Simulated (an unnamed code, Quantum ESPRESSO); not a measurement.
## NaCl (Pm-3m): the LO frequency by hand

Aim: work out the LO frequency and the static dielectric constant of NaCl (Pm-3m) from one linear-response run, then check them.

Main program and level: Quantum ESPRESSO 7.5; DFT LDA, scalar-relativistic, plane waves, PseudoDojo norm-conserving pseudopotentials.

### Step 1. The relaxed structure

Symmetry: Pm-3m, No. 221, cubic system. Conventional cell: a = 3.369 Å, b = 3.369 Å, c = 3.369 Å, α = 90.00°, β = 90.00°, γ = 90.00°. Nearest to Na lie 8 Cl at 2.92 Å. Nearest to Cl lie 8 Na at 2.92 Å. Farther neighbours and most contacts between anions are not listed.

As a file:

```cif
data_structure
_symmetry_space_group_name_H-M 'Pm-3m'
_symmetry_Int_Tables_number 221
_cell_length_a 3.3694
_cell_length_b 3.3694
_cell_length_c 3.3694
_cell_angle_alpha 90.000
_cell_angle_beta 90.000
_cell_angle_gamma 90.000
_cell_volume 38.25
loop_
_atom_site_label
_atom_site_type_symbol
_atom_site_symmetry_multiplicity
_atom_site_Wyckoff_symbol
_atom_site_fract_x
_atom_site_fract_y
_atom_site_fract_z
_atom_site_occupancy
Na1 Na 1 a 0.00000 0.00000 0.00000 1
Cl1 Cl 1 b 0.50000 0.50000 0.50000 1
```

This is the cell after its relaxation at this level of theory, not the database cell from which that began.

### Step 2. What the response run gave

A linear-response run on the relaxed cell, with the response to an electric field; only its zone-centre results are used. Cutoff 88 Ry, k mesh 8×8×8.

Output:

```text
[banners, grids, parts of the stress and lines that vanish by symmetry left out]
Program PHONON v.7.5
     Reading xml data from directory:

[...]
Exchange-correlation= PW
                           (   1   4   0   0   0   0   0)
[...]
kinetic-energy cut-off    =      88.0000  Ry
     charge density cut-off    =     352.0000  Ry
     convergence threshold     =      1.0E-18
[...]
Exchange-correlation= PW
                           (   1   4   0   0   0   0   0)
[...]
q = (   0.0000000   0.0000000   0.0000000 )
     49 Sym.Ops. (with q -> -q+G )
     G cutoff =  361.4736  (  28671 G-vectors)     FFT grid: ( 40, 40, 40)
     number of k points=    35
[...]
Mode symmetry, O_h (m-3m)  point group:
[...]
Dielectric constant
[...]
End of electric fields calculation
          Dielectric constant in cartesian axis
          (       2.902395123       0.000000000       0.000000000 )
          (       0.000000000       2.902395123       0.000000000 )
          (       0.000000000       0.000000000       2.902395123 )
          Effective charges (d Force / dE) in cartesian axis without acoustic sum rule applied (asr)
           atom    1  Na    Mean Z*:        1.16941
      Ex  (        1.16941        0.00000        0.00000 )
      Ey  (        0.00000        1.16941        0.00000 )
      Ez  (        0.00000        0.00000        1.16941 )
           atom    2  Cl    Mean Z*:       -1.17115
      Ex  (       -1.17115        0.00000        0.00000 )
      Ey  (        0.00000       -1.17115        0.00000 )
      Ez  (        0.00000        0.00000       -1.17115 )
          Effective charges Sum: Mean:       -0.00174
[...]
Effective charges (d Force / dE) in cartesian axis with asr applied:
           atom    1  Na    Mean Z*:        1.17028
[...]
atom    2  Cl    Mean Z*:       -1.17028
[...]
Representation #   1 modes #   1   2   3
[...]
End of self-consistent calculation
     Convergence has been achieved
     Representation #   2 modes #   4   5   6
[...]
End of self-consistent calculation
     Convergence has been achieved
[...]
Dielectric constant in cartesian axis
          (       2.902395123       0.000000000       0.000000000 )
          (       0.000000000       2.902395123       0.000000000 )
          (       0.000000000       0.000000000       2.902395123 )
          Effective charges (d Force / dE) in cartesian axis without acoustic sum rule applied (asr)
           atom    1  Na    Mean Z*:        1.16941
      Ex  (        1.16941        0.00000        0.00000 )
      Ey  (        0.00000        1.16941        0.00000 )
      Ez  (        0.00000        0.00000        1.16941 )
           atom    2  Cl    Mean Z*:       -1.17115
      Ex  (       -1.17115        0.00000        0.00000 )
      Ey  (        0.00000       -1.17115        0.00000 )
      Ez  (        0.00000        0.00000       -1.17115 )
          Effective charges Sum: Mean:       -0.00174
[...]
Effective charges (d Force / dE) in cartesian axis with asr applied:
           atom    1  Na    Mean Z*:        1.17028
[...]
atom    2  Cl    Mean Z*:       -1.17028
[...]
q = (    0.000000000   0.000000000   0.000000000 )
[...]
freq (    1) =       0.356186 [THz] =      11.881087 [cm-1]
     freq (    2) =       0.356186 [THz] =      11.881087 [cm-1]
     freq (    3) =       0.356186 [THz] =      11.881087 [cm-1]
     freq (    4) =       3.427513 [THz] =     114.329515 [cm-1]
     freq (    5) =       3.427513 [THz] =     114.329515 [cm-1]
     freq (    6) =       3.427513 [THz] =     114.329515 [cm-1]
[...]
Mode symmetry, O_h (m-3m)  point group:
     freq (   1-   3) =         11.9  [cm-1]   --> T_1u G_15  G_4- I
     freq (   4-   6) =        114.3  [cm-1]   --> T_1u G_15  G_4- I

   JOB DONE.
```

```
                       quantity   value
             cell volume Ω (Å³)  38.251
                 mass of Na (u)  22.990
                 mass of Cl (u)  35.450
     Born charge of Na, raw (e)   1.169
     Born charge of Cl, raw (e)  -1.171
                             ε∞   2.902
ω(TO) after the sum rule (cm⁻¹)   113.3
```

### Step 3. The calculation

The charges must sum to zero over the cell; taking off their mean, -0.001 e, leaves Z* = 1.170 e on Na. In the polar mode Na moves against Cl, so the reduced mass is μ = 22.99 × 35.45 / 58.44 = 13.946 u.

A longitudinal wave builds up a field that adds to the restoring force: ω(LO)² = ω(TO)² + 4π Z*² / (μ Ω ε∞), in Hartree atomic units. With μ = 25422 electron masses and Ω = 258.13 bohr³ the second term is 9.0366e-07 Ha², or 43528 cm⁻² (1 Ha = 219474.6 cm⁻¹).

So ω(LO) = √(12846 + 43528) = 237.4 cm⁻¹, and by the Lyddane-Sachs-Teller relation ε₀ = ε∞ (ω(LO)/ω(TO))² = 12.74.

### Step 4. Check against the program

The analysis program adds the same non-analytic term to the full matrix, here for q along (1 0 0).

Output:

```text
[banner, memory and clock lines left out]
Program DYNMAT v.7.5

     Reading Dynamical Matrix from file g.dyn
     ...Force constants read
     ...epsilon and Z* read

     Polarizability (A^3 units)
     multiply by 0.611946 for Clausius-Mossotti correction
         5.790748    0.000000    0.000000
         0.000000    5.790748    0.000000
         0.000000    0.000000    5.790748

     IR activities are in (D/A)^2/amu units

# mode   [cm-1]    [THz]      IR
    1     -0.00   -0.0000    0.0000
    2     -0.00   -0.0000    0.0000
    3     -0.00   -0.0000    0.0000
    4    113.34    3.3979    2.2657
    5    113.34    3.3979    2.2657
    6    237.43    7.1180    2.2657
```

ε₀ comes from the program's run without a direction of q.

```csv
quantity,by hand,program
ω(LO) (cm⁻¹),237.4,237.4
ε₀,12.74,12.74
```

### Step 5. Outcome

```
TO mode                    : 113.3 cm⁻¹
LO mode                    : 237.4 cm⁻¹
static dielectric constant : 12.74
```

What this shows: The LO mode of NaCl (Pm-3m) lies at 237 cm⁻¹, 124 cm⁻¹ above the TO mode; the formula meets the program within 0.1 cm⁻¹, as it must for a cubic crystal with one polar mode. ω(LO)² − ω(TO)² goes with Z*²/ε∞: an error of 5 % in ε∞ would move the LO mode by 4.4 cm⁻¹, and semilocal functionals tend to overestimate ε∞. The acoustic modes of the response miss zero by 12 cm⁻¹, a numerical error that can touch the optical modes as well. These are harmonic values at zero temperature, at the volume of this functional, for the structure held cubic; stability elsewhere in the zone is no part of this calculation.

Wall times in the study that this comes from, which may hold more runs than are used here (LDA, NaCl, 2 atoms, k-mesh 8×8×8, cutoff 88 Ry), on shared hosts:

| program | run | hardware | runs | wall time |
| --- | --- | --- | --- | --- |
| Quantum ESPRESSO's pw.x | SCF | 2 MPI ranks of Arm Neoverse V1 | 1 | 9.4 s |
| Quantum ESPRESSO's ph.x | phonons by linear response | 2 MPI ranks of Arm Neoverse V1 | 1 | 2.8 min |
| Quantum ESPRESSO's dynmat.x | zone-centre modes, IR and Raman | 1 thread of Arm Neoverse V1 | 2 | 0.46 s each |

Each time is that of one step. Some steps read the files of earlier runs, which need not all be listed here.

[Host names and launcher messages were left out of these logs when they were recorded.]

[Logs are printed without paths, hosts, clocks, repeated set-up lines and the standing remarks that a program may print on its own settings, such as how far it seeks lower states.]

[Hosts, paths, dates, database ids (printed as entryN), source tags and the programs' standing remarks are cut or masked in the printed files.]
